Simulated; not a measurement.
**ZrB (Fm-3m): cost and accuracy of phonon frequencies**

Aim: how much do the phonons of ZrB (Fm-3m) hang on the functional and the potentials, and what does each cost?

Program: an electronic-structure code. Level of theory: DFT PBEsol, scalar-relativistic, plane waves, PAW, in the first sound run; inputs show where later runs differ. Results are calculated unless marked as measured.

This is a report of a sequence of runs, with most program output left out.

### Step 1. Starting point

Symmetry: Fm-3m, No. 225, cubic system. Conventional cell: a = 4.650 Å, b = 4.650 Å, c = 4.650 Å, α = 90.00°, β = 90.00°, γ = 90.00°. Zr has 6 B at 2.33 Å nearest. B has 6 Zr at 2.33 Å nearest. Farther neighbours are not listed.

### Step 2. Coarse relaxation

The start is far from rest, so a relaxation with loose tolerances brings it close first.

input.yaml reads:

```yaml
crystal:
  lattice:
    - [0.0, 2.325, 2.325]
    - [2.325, 0.0, 2.325]
    - [2.325, 2.325, 0.0]
  atoms:
    - { symbol: Zr, position: [0.0, 0.0, 0.0] }
    - { symbol: B, position: [0.5, 0.5, 0.5] }
kpoints:
  mp_grid: { grid: [8, 8, 8] }
hamiltonian:
  xc: pbesol
scf:
  occupations: { method: gaussian, width: 0.1 }
output:
  forces: true
  stress: true
  eigenvalues: true
relax:
  adjacent_minimum: "off"
  f_tol: 0.05
  max_steps: 80
  cell: { stress_tol: 0.5 }
```

The run is started by

```sh
$ dft run input.yaml --threads 4 --pin off --max-ram 7168MiB --backend cpu --events-out ev --progress --plain --runs-dir out
```

Run time: 0.63 s. Hardware: 4 threads of AMD EPYC 9R45, shared host; peak memory 0.37 GiB.

Relaxation path:

| step | energy less that of the first step (eV) | largest force component (eV/Å) | pressure (GPa) | volume (Å³) |
| --- | --- | --- | --- | --- |
| 1 | 0.0000 | 0.0000 | 29.58 | 25.14 |
| 2 | -0.2952 | 0.0000 | -1.51 | 28.99 |
| 3 | -0.2965 | 0.0000 | -0.26 | 28.78 |
| 4* | -0.2998 | 0.0000 | -0.14 | 28.78 |

Relaxation steps marked * repeat the geometry before them on a plane-wave basis chosen anew for their cell, so energy and pressure can jump there.

The run keeps the 48 symmetry operations that it works with, so distortions that break them were not tested.

| conventional cell, symmetrised | before | after | change |
| --- | --- | --- | --- |
| a (Å) | 4.650 | 4.865 | +4.6 % |
| b (Å) | 4.650 | 4.865 | +4.6 % |
| c (Å) | 4.650 | 4.865 | +4.6 % |
| volume (Å³/atom) | 12.57 | 14.39 | +14.5 % |

Final coordinates:

```xyz
2
Lattice="0.0000 2.4323 2.4323 2.4323 0.0000 2.4323 2.4323 2.4323 0.0000" Properties=species:S:1:pos:R:3 pbc="T T T"
Zr    0.0000    0.0000    0.0000
B     2.4323    2.4323    2.4323
```

Numbers from this step:

```
pressure          : -0.1432 GPa
volume per atom   : 14.39 Å³
gap on the k-mesh : 0 eV
```

In this step the volume went from 12.57 to 14.39 Å³/atom.

### Step 3. Relaxation

The cell and atoms are relaxed, since residual forces and stress would shift the frequencies.

input.yaml reads:

```yaml
crystal:
  lattice:
    - [0.0, 2.4323177142, 2.4323177142]
    - [2.4323177142, 0.0, 2.4323177142]
    - [2.4323177142, 2.4323177142, 0.0]
  atoms:
    - { symbol: Zr, position: [0.0, 0.0, 0.0] }
    - { symbol: B, position: [0.5, 0.5, 0.5] }
kpoints:
  mp_grid: { grid: [14, 14, 14] }
hamiltonian:
  xc: pbesol
scf:
  occupations: { method: gaussian, width: 0.1 }
output:
  forces: true
  stress: true
  eigenvalues: true
  write_density: true
  write_potential: true
  elf: true
  volumetric_format: npy
relax:
  adjacent_minimum: "off"
  f_tol: 0.005
  max_steps: 80
  cell: { stress_tol: 0.05 }
```

Wall time 1.3 s (4 threads); peak memory 0.43 GiB.

Little changed from the start: no atom moved by 0.005 Å and no cell edge by 0.1 %.

Numbers from this step:

```
pressure        : -0.001468 GPa
volume per atom : 14.37 Å³
```

Valence density in the ac plane of the conventional cell at fractional y = 0.000, with atoms of Zr and B within 0.2 Å of it. It is the smooth field of the valence electrons, not physical close to the nuclei.

Ten even steps from '_' (0.2 e/Å³) to '@' (3.9 e/Å³), each cell a mean:
```
@@%%--____........____..**@@
**==..______....________::++
..________________________..
____________....____________
..________::++**--..______..
....____..**@@@@%%--____....
__..____..##@@%%@@==____..__
....____..==%%@@**::______..
__________..::--..__________
____________________________
--..____________________..::
@@**::______......______==%%
%%@@==____..____..____..##@@
```
Columns run along a (4.9 Å), rows up along c (4.9 Å), edges of the conventional cell, whose origin can differ from the input's. Atoms in or near the plane, at fractional coordinates: Zr at (0.00, 0.00), Zr at (0.50, 0.50), B at (0.50, 0.00), B at (0.00, 0.50).

Electrostatic potential energy in the ac plane of the conventional cell at fractional y = 0.000, with atoms of Zr and B within 0.2 Å of it. With pseudopotentials it is smooth inside the atoms' cores, unlike the true potential.

Ten even steps from '_' (-63 eV) to '@' (14 eV), each cell a mean:
```
__::**%%@@##--::++@@@@##--__
--++%%@@@@@@####%%@@@@%%**==
%%%%@@@@@@@@@@@@@@@@@@@@@@%%
@@@@@@@@@@@@%%%%%%@@@@@@@@@@
##%%@@@@%%##====++%%@@@@@@%%
::++@@@@##==____::**%%@@##--
..==%%@@##--____..++%%@@**::
==##@@@@%%++::..--##@@@@%%++
%%@@@@@@@@%%****##%%@@@@@@@@
@@@@@@@@@@@@@@@@@@@@@@@@@@@@
**##%%@@@@@@@@@@@@@@@@@@%%**
..--##@@@@%%**++##@@@@%%++::
__..++%%@@**::..==%%@@##--__
```
Columns run along a (4.9 Å; values clipped at the 3rd and 97th percentile), rows up along c (4.9 Å), edges of the conventional cell, whose origin can differ from the input's. Atoms in or near the plane, at fractional coordinates: Zr at (0.00, 0.00), Zr at (0.50, 0.50), B at (0.50, 0.00), B at (0.00, 0.50).

ELF in the ac plane of the conventional cell at fractional y = 0.000, with atoms of Zr and B within 0.2 Å of it. It is the smooth field of the valence electrons, not physical close to the nuclei.

Values, 13 rows by 14 columns, each cell a mean:
```
0.48 0.75 0.59 0.29 0.57 0.65 0.29 0.18 0.51 0.68 0.38 0.40 0.74 0.58
0.75 0.64 0.31 0.22 0.54 0.71 0.66 0.63 0.71 0.66 0.35 0.21 0.50 0.72
0.39 0.26 0.16 0.23 0.39 0.49 0.51 0.51 0.50 0.44 0.29 0.17 0.21 0.35
0.49 0.47 0.43 0.30 0.18 0.20 0.32 0.37 0.26 0.17 0.22 0.36 0.46 0.48
0.64 0.71 0.66 0.35 0.19 0.48 0.71 0.74 0.61 0.30 0.22 0.54 0.72 0.68
0.21 0.51 0.68 0.38 0.38 0.74 0.63 0.50 0.73 0.58 0.30 0.58 0.67 0.32
0.06 0.41 0.68 0.39 0.46 0.76 0.45 0.25 0.70 0.65 0.32 0.58 0.60 0.16
0.43 0.64 0.69 0.37 0.31 0.66 0.73 0.71 0.75 0.47 0.25 0.57 0.70 0.50
0.66 0.67 0.59 0.33 0.16 0.32 0.55 0.61 0.43 0.19 0.22 0.49 0.65 0.66
0.34 0.31 0.28 0.25 0.25 0.27 0.32 0.33 0.28 0.26 0.26 0.27 0.29 0.33
0.58 0.41 0.19 0.21 0.47 0.64 0.66 0.65 0.65 0.58 0.33 0.15 0.28 0.52
0.71 0.73 0.45 0.25 0.56 0.72 0.54 0.45 0.64 0.68 0.36 0.29 0.65 0.75
0.26 0.69 0.65 0.33 0.58 0.61 0.17 0.07 0.41 0.67 0.39 0.45 0.77 0.48
```
Columns run along a (4.9 Å), rows up along c (4.9 Å), edges of the conventional cell, whose origin can differ from the input's. Atoms in or near the plane, at fractional coordinates: Zr at (0.00, 0.00), Zr at (0.50, 0.50), B at (0.50, 0.00), B at (0.00, 0.50).

In this step the volume went from 14.39 to 14.37 Å³/atom.

### Step 4. Relaxing to small forces for the phonons

Phonons need a cell at rest on their own settings, so the relaxation is repeated with tight tolerances on forces and stress, using the mesh and the filling of the phonon run that follows.

input.yaml reads:

```yaml
crystal:
  lattice:
    - [0.0, 2.4311025593, 2.4311025593]
    - [2.4311025593, 0.0, 2.4311025593]
    - [2.4311025593, 2.4311025593, 0.0]
  atoms:
    - { symbol: Zr, position: [0.0, 0.0, 0.0] }
    - { symbol: B, position: [0.5, 0.5, 0.5] }
kpoints:
  mp_grid: { grid: [16, 16, 16] }
hamiltonian:
  xc: pbesol
scf:
  occupations: { method: methfessel_paxton, width: 0.15 }
output:
  forces: true
  stress: true
  eigenvalues: true
relax:
  adjacent_minimum: "off"
  f_tol: 0.001
  max_steps: 60
  cell: { stress_tol: 0.01 }
```

The job ended after 0.85 s (4 threads; peak memory 0.45 GiB).

Little changed from the start: no atom moved by 0.005 Å and no cell edge by 0.1 %.

This step gave:

```
pressure : -0.001140 GPa
```

The forces vanish by symmetry and the pressure is -0.001 GPa, within the tolerances set. The cell now holds 14.37 Å³/atom.

### Step 5. Phonons at this level, cutoff 420 eV, task phonons by linear response

Phonons at the base level, against which the other rungs are read.

input.yaml, the sections that differ from step 4:

```yaml
output:
  eigenvalues: true
phonons:
  method: dfpt
  qmesh: [2, 2, 2]
  temperatures: { t_max: 1000, t_step: 50 }
  qpath:
    path:
      - [[0.0, 0.0, 0.0], [0.5, 0.0, 0.5], [0.625, 0.25, 0.625]]
      - [[0.375, 0.375, 0.75], [0.0, 0.0, 0.0], [0.5, 0.5, 0.5], [0.5, 0.25, 0.75], [0.5, 0.0, 0.5]]
    npoints: 10
# crystal, kpoints, hamiltonian, scf: as in step 4
# relax: removed
```

Run time: 15 s. Hardware: 4 threads; peak memory 1.2 GiB.

Numbers from this step:

```
sum-rule residual before enforcement                       : 6.99e-5 eV/Å²
lowest frequency on the path                               : 0 cm⁻¹
point group                                                : m-3m
highest frequency on the path or at a solved wavevector    : 537.1 cm⁻¹
mean frequency                                             : 313.7 cm⁻¹
Debye temperature (second moment)                          : 639 K
logarithmic mean frequency                                 : 277.8 cm⁻¹
highest optical mode at the zone centre (no LO-TO term)    : 440.8 cm⁻¹
lowest optical zone-centre mode                            : 440.8 cm⁻¹
lowest mode on the q mesh (acoustic modes at Γ apart)      : 156.4 cm⁻¹
zero-point energy per atom                                 : 58.33 meV
heat capacity at 300 K                                     : 20.29 J/(mol atoms K)
vibrational entropy at 300 K                               : 20.35 J/(mol atoms K)
edges of the widest gap between branches, on path and mesh : 217.4, 419.6 cm⁻¹
```

Patterns of degenerate modes are one choice out of their space. The modes at Γ (shares of kinetic energy by element, %):

| mode | frequency (cm⁻¹) | symmetry | Zr % | B % |
| --- | --- | --- | --- | --- |
| 1 | 0.0 | acoustic | 89 | 11 |
| 2 | 0.0 | acoustic | 89 | 11 |
| 3 | 0.0 | acoustic | 89 | 11 |
| 4 | 440.8 | T1u | 11 | 89 |
| 5 | 440.8 | T1u | 11 | 89 |
| 6 | 440.8 | T1u | 11 | 89 |

Displacements in mode 5 (440.8 cm⁻¹), the largest set to 1:
```
Zr1  0.00 -0.12 -0.02
B2   0.00  1.00  0.18
```

Interpolated from a 2×2×2 q mesh, rough between the solved points. The phonon branches at the labelled points (cm⁻¹):

| point | branch 1 | branch 2 | branch 3 | branch 4 | branch 5 | branch 6 |
| --- | --- | --- | --- | --- | --- | --- |
| Γ | 0 | 0 | 0 | 441 | 441 | 441 |
| halfway | 110 | 110 | 194 | 437 | 437 | 473 |
| X | 156 | 156 | 217 | 442 | 442 | 537 |
| halfway | 165 | 166 | 214 | 440 | 444 | 529 |
| U | 184 | 185 | 203 | 436 | 449 | 509 |
| jump to K | 184 | 185 | 203 | 436 | 449 | 509 |
| halfway | 123 | 174 | 175 | 431 | 444 | 454 |
| Γ | 0 | 0 | 0 | 441 | 441 | 441 |
| halfway | 138 | 138 | 141 | 434 | 434 | 453 |
| L | 198 | 200 | 200 | 424 | 424 | 465 |
| halfway | 193 | 194 | 199 | 425 | 458 | 474 |
| W | 191 | 191 | 200 | 420 | 487 | 487 |
| halfway | 168 | 178 | 210 | 431 | 454 | 522 |
| X | 156 | 156 | 217 | 442 | 442 | 537 |

Acoustic zeros apart, the lowest mode solved is real, 156 cm⁻¹.

### Step 6. Relaxation at the next level, cutoff 420 eV, level LDA, PAW

LDA is the simplest rung. It overbinds, so a smaller cell is to be expected. The cell is relaxed at this level first, starting from the base cell; the level goes from PBEsol, PAW to LDA, PAW.

This step: DFT LDA, scalar-relativistic, plane waves, PAW.

input.yaml, the sections that differ from step 5:

```yaml
hamiltonian:
  xc: lda
output:
  forces: true
  stress: true
  eigenvalues: true
relax:
  adjacent_minimum: "off"
  f_tol: 0.001
  max_steps: 60
  cell: { stress_tol: 0.01 }
# crystal, kpoints, scf: as in step 5
# phonons: removed
```

Run time: 2.5 s. Hardware: 4 threads; peak memory 0.44 GiB.

Relaxation path:

| step | energy less that of the first step (eV) | largest force component (eV/Å) | pressure (GPa) | volume (Å³) |
| --- | --- | --- | --- | --- |
| 1 | 0.0000 | 0.0000 | -3.34 | 28.74 |
| 2 | 0.0003 | 0.0000 | 3.83 | 27.60 |
| 3 | -0.0062 | 0.0000 | -0.10 | 28.20 |
| 4 | -0.0062 | 0.0000 | 0.00 | 28.18 |
| 5* | -0.0059 | 0.0000 | -0.02 | 28.18 |
| 6 | -0.0059 | 0.0000 | 0.00 | 28.18 |
| 7* | -0.0059 | 0.0000 | 0.00 | 28.18 |

Relaxation steps marked * repeat the geometry before them on a plane-wave basis chosen anew for their cell, so energy and pressure can jump there. Relaxation step 2 was tried and not accepted.

Forces are held to the 48 operations that the run works with; a distortion that breaks them can't arise in this run.

| conventional cell, symmetrised | before | after | change |
| --- | --- | --- | --- |
| a (Å) | 4.862 | 4.831 | -0.6 % |
| b (Å) | 4.862 | 4.831 | -0.6 % |
| c (Å) | 4.862 | 4.831 | -0.6 % |
| volume (Å³/atom) | 14.37 | 14.09 | -1.9 % |

The relaxed structure:

```xyz
2
Lattice="0.0000 2.4153 2.4153 2.4153 0.0000 2.4153 2.4153 2.4153 0.0000" Properties=species:S:1:pos:R:3 pbc="T T T"
Zr    0.0000    0.0000    0.0000
B     2.4153    2.4153    2.4153
```

Numbers from this step:

| Item | Value |
| --- | --- |
| pressure | -3.48e-5 GPa |
| volume per atom | 14.09 Å³ |

The volume is 14.09 Å³/atom, -1.9 % against the base level.

### Step 7. Phonons at this level, cutoff 420 eV, task phonons by linear response (run 2)

Phonons at this level's own cell.

input.yaml reads:

```yaml
crystal:
  lattice:
    - [0.0, 2.4153021406, 2.4153021406]
    - [2.4153021406, 0.0, 2.4153021406]
    - [2.4153021406, 2.4153021406, 0.0]
  atoms:
    - { symbol: Zr, position: [0.0, 0.0, 0.0] }
    - { symbol: B, position: [0.5, 0.5, 0.5] }
kpoints:
  mp_grid: { grid: [16, 16, 16] }
hamiltonian:
  xc: lda
scf:
  occupations: { method: methfessel_paxton, width: 0.15 }
output:
  eigenvalues: true
phonons:
  method: dfpt
  qmesh: [2, 2, 2]
  temperatures: { t_max: 1000, t_step: 50 }
  qpath:
    path:
      - [[0.0, 0.0, 0.0], [0.5, 0.0, 0.5], [0.625, 0.25, 0.625]]
      - [[0.375, 0.375, 0.75], [0.0, 0.0, 0.0], [0.5, 0.5, 0.5], [0.5, 0.25, 0.75], [0.5, 0.0, 0.5]]
    npoints: 10
```

It took 15 s on 4 threads; peak memory 1.2 GiB.

Patterns of degenerate modes are one choice out of their space. Modes at Γ, with each element's share of the kinetic energy:

| mode | frequency (cm⁻¹) | symmetry | Zr % | B % |
| --- | --- | --- | --- | --- |
| 1 | 0.0 | acoustic | 89 | 11 |
| 2 | 0.0 | acoustic | 89 | 11 |
| 3 | 0.0 | acoustic | 89 | 11 |
| 4 | 443.4 | T1u | 11 | 89 |
| 5 | 443.4 | T1u | 11 | 89 |
| 6 | 443.4 | T1u | 11 | 89 |

The highest optical mode at the zone centre (no LO-TO term) is 443.4 cm⁻¹, +2.7 cm⁻¹ against the base run, at a volume -1.9 % from the base. Acoustic zeros apart, the lowest mode solved is real, 157 cm⁻¹.

### Step 8. Relaxation at the next level, cutoff 420 eV, level PBE, PAW

PBE is the common GGA; it tends to give cells a little large. The cell is relaxed at this level first, starting from the base cell; the level goes from PBEsol, PAW to PBE, PAW.

This step: DFT PBE, scalar-relativistic, plane waves, PAW.

input.yaml reads:

```yaml
crystal:
  lattice:
    - [0.0, 2.4311025593, 2.4311025593]
    - [2.4311025593, 0.0, 2.4311025593]
    - [2.4311025593, 2.4311025593, 0.0]
  atoms:
    - { symbol: Zr, position: [0.0, 0.0, 0.0] }
    - { symbol: B, position: [0.5, 0.5, 0.5] }
kpoints:
  mp_grid: { grid: [16, 16, 16] }
hamiltonian:
  xc: pbe
scf:
  occupations: { method: methfessel_paxton, width: 0.15 }
output:
  forces: true
  stress: true
  eigenvalues: true
relax:
  adjacent_minimum: "off"
  f_tol: 0.001
  max_steps: 60
  cell: { stress_tol: 0.01 }
```

It took 2.4 s on 4 threads; peak memory 0.45 GiB; 8.2 s of CPU time.

The steps of the relaxation:

| step | energy less that of the first step (eV) | largest force component (eV/Å) | pressure (GPa) | volume (Å³) |
| --- | --- | --- | --- | --- |
| 1 | 0.0000 | 0.0000 | 4.32 | 28.74 |
| 2 | 0.0006 | 0.0000 | -3.93 | 30.25 |
| 3 | -0.0094 | 0.0000 | -0.15 | 29.51 |
| 4 | -0.0094 | 0.0000 | 0.01 | 29.48 |
| 5* | -0.0099 | 0.0000 | 0.02 | 29.48 |
| 6 | -0.0099 | 0.0000 | 0.00 | 29.49 |
| 7* | -0.0099 | 0.0000 | 0.00 | 29.49 |

Relaxation steps marked * repeat the geometry before them on a plane-wave basis chosen anew for their cell, so energy and pressure can jump there.

Forces are held to the 48 operations that the run works with; a distortion that breaks them can't arise in this run.

| conventional cell, symmetrised | before | after | change |
| --- | --- | --- | --- |
| a (Å) | 4.862 | 4.904 | +0.9 % |
| b (Å) | 4.862 | 4.904 | +0.9 % |
| c (Å) | 4.862 | 4.904 | +0.9 % |
| volume (Å³/atom) | 14.37 | 14.74 | +2.6 % |

Final coordinates:

```cif
data_structure
_symmetry_space_group_name_H-M 'P 1'
_symmetry_Int_Tables_number 1
_cell_length_a 3.4677
_cell_length_b 3.4677
_cell_length_c 3.4677
_cell_angle_alpha 60.000
_cell_angle_beta 60.000
_cell_angle_gamma 60.000
_cell_volume 29.49
loop_
_atom_site_label
_atom_site_type_symbol
_atom_site_fract_x
_atom_site_fract_y
_atom_site_fract_z
_atom_site_occupancy
Zr1 Zr 0.00000 0.00000 0.00000 1
B2 B 0.50000 0.50000 0.50000 1
```

The volume is 14.74 Å³/atom, +2.6 % against the base level.

### Step 9. Phonons at this level, cutoff 420 eV, task phonons by linear response (run 3)

input.yaml reads:

```yaml
crystal:
  lattice:
    - [0.0, 2.4520189441, 2.4520189441]
    - [2.4520189441, 0.0, 2.4520189441]
    - [2.4520189441, 2.4520189441, 0.0]
  atoms:
    - { symbol: Zr, position: [0.0, 0.0, 0.0] }
    - { symbol: B, position: [0.5, 0.5, 0.5] }
kpoints:
  mp_grid: { grid: [16, 16, 16] }
hamiltonian:
  xc: pbe
scf:
  occupations: { method: methfessel_paxton, width: 0.15 }
output:
  eigenvalues: true
phonons:
  method: dfpt
  qmesh: [2, 2, 2]
  temperatures: { t_max: 1000, t_step: 50 }
  qpath:
    path:
      - [[0.0, 0.0, 0.0], [0.5, 0.0, 0.5], [0.625, 0.25, 0.625]]
      - [[0.375, 0.375, 0.75], [0.0, 0.0, 0.0], [0.5, 0.5, 0.5], [0.5, 0.25, 0.75], [0.5, 0.0, 0.5]]
    npoints: 10
```

The job ended after 14 s (4 threads; peak memory 1.3 GiB; 53 s of CPU time).

Patterns of degenerate modes are one choice out of their space. The modes at Γ (shares of kinetic energy by element, %):

| mode | frequency (cm⁻¹) | symmetry | Zr % | B % |
| --- | --- | --- | --- | --- |
| 1 | 0.0 | acoustic | 89 | 11 |
| 2 | 0.0 | acoustic | 89 | 11 |
| 3 | 0.0 | acoustic | 89 | 11 |
| 4 | 423.6 | T1u | 11 | 89 |
| 5 | 423.6 | T1u | 11 | 89 |
| 6 | 423.6 | T1u | 11 | 89 |

The highest optical mode at the zone centre (no LO-TO term) is 423.6 cm⁻¹, -17.2 cm⁻¹ against the base run, at a volume +2.6 % from the base. Acoustic zeros apart, the lowest mode solved is real, 157 cm⁻¹.

(Continued in part 2 of 2.)

[Logs are printed without paths, hosts, clocks, repeated set-up lines and the standing remarks that a program may print on its own settings, such as how far it seeks lower states.]

[Hosts, paths, dates, database ids (printed as entryN), source tags and the programs' standing remarks are cut or masked in the printed files.]
